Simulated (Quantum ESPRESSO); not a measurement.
```xyz
3
Lattice="-2.481 0.000 2.481 0.000 2.481 2.481 -2.481 2.481 0.000" Properties=species:S:1:pos:R:3 pbc="T T T" subject="HfO2 (Fm-3m): zone-centre phonons" method="DFT LDA, scalar-relativistic, plane waves, PseudoDojo norm-conserving pseudopotentials" program="Quantum ESPRESSO 7.5" settings_of_one_run="cutoff 92 Ry, 8×8×8 k-mesh, fixed occupations, response threshold 1.00e-18, field response on, q point (0, 0, 0)" notes="These are harmonic frequencies at zero temperature: anharmonic shifts and linewidths and thermal expansion are left out. Spin-orbit coupling is left out, which can matter for the heavy elements here." space_group_after_relaxation="Fm-3m" volume_per_atom="10.2 Å³" gap_on_the_k_mesh="3.80 eV" highest_optical_zone_centre_mode_no_lo_to_term="611.5 cm⁻¹" lowest_optical_zone_centre_mode="258.8 cm⁻¹" highest_mode_moved_by_the_lo_to_term="645.2 cm⁻¹" mean_high_frequency_dielectric_constant="5.23" largest_born_charge_in_size_third_of_the_trace="5.55 e" mean_static_dielectric_constant="32.5" imaginary_optical_modes_at_the_zone_centre_no_q_mesh_in_this_session="none"
Hf    0.000    0.000    0.000
O    -3.721    3.721    3.721
O    -1.240    1.240    1.240
```

Wall times in the study that this comes from, which may hold more runs than are used here (LDA, HfO2, 3 atoms), on shared hosts:

| program | run | k-mesh | cutoff | hardware | runs | wall time |
| --- | --- | --- | --- | --- | --- | --- |
| Quantum ESPRESSO's pw.x | SCF | 6×6×6 | 92 Ry | 4 MPI ranks of Arm Neoverse V1 | 1 | 6.4 s |
| Quantum ESPRESSO's pw.x | cell relaxation | 8×8×8 | 110 Ry | 4 MPI ranks of Arm Neoverse V1 | 1 | 77 s |
| Quantum ESPRESSO's pw.x | SCF | 8×8×8 | 92 Ry | 4 MPI ranks of Arm Neoverse V1 | 5 | 15 to 22 s each |
| Quantum ESPRESSO's ph.x | phonons by linear response | 8×8×8 | 92 Ry | 4 MPI ranks of Arm Neoverse V1 | 5 | 3.1 to 4.8 min each |
| Quantum ESPRESSO's dynmat.x | zone-centre modes, IR and Raman | 8×8×8 | 92 Ry | 1 thread of Arm Neoverse V1 | 3 | 0.45 to 0.46 s each |
| Quantum ESPRESSO's dynmat.x | zone-centre modes, IR and Raman (altered settings) | 8×8×8 | 92 Ry | 1 thread of Arm Neoverse V1 | 1 | 0.45 s |

Each time is that of one step. Some steps read the files of earlier runs, which need not all be listed here.

[Host names and launcher messages were left out of these logs when they were recorded.]

[Logs are printed without paths, hosts, clocks, repeated set-up lines and the standing remarks that a program may print on its own settings, such as how far it seeks lower states.]

[Hosts, paths, dates, database ids (printed as entryN), source tags and the programs' standing remarks are cut or masked in the printed files.]
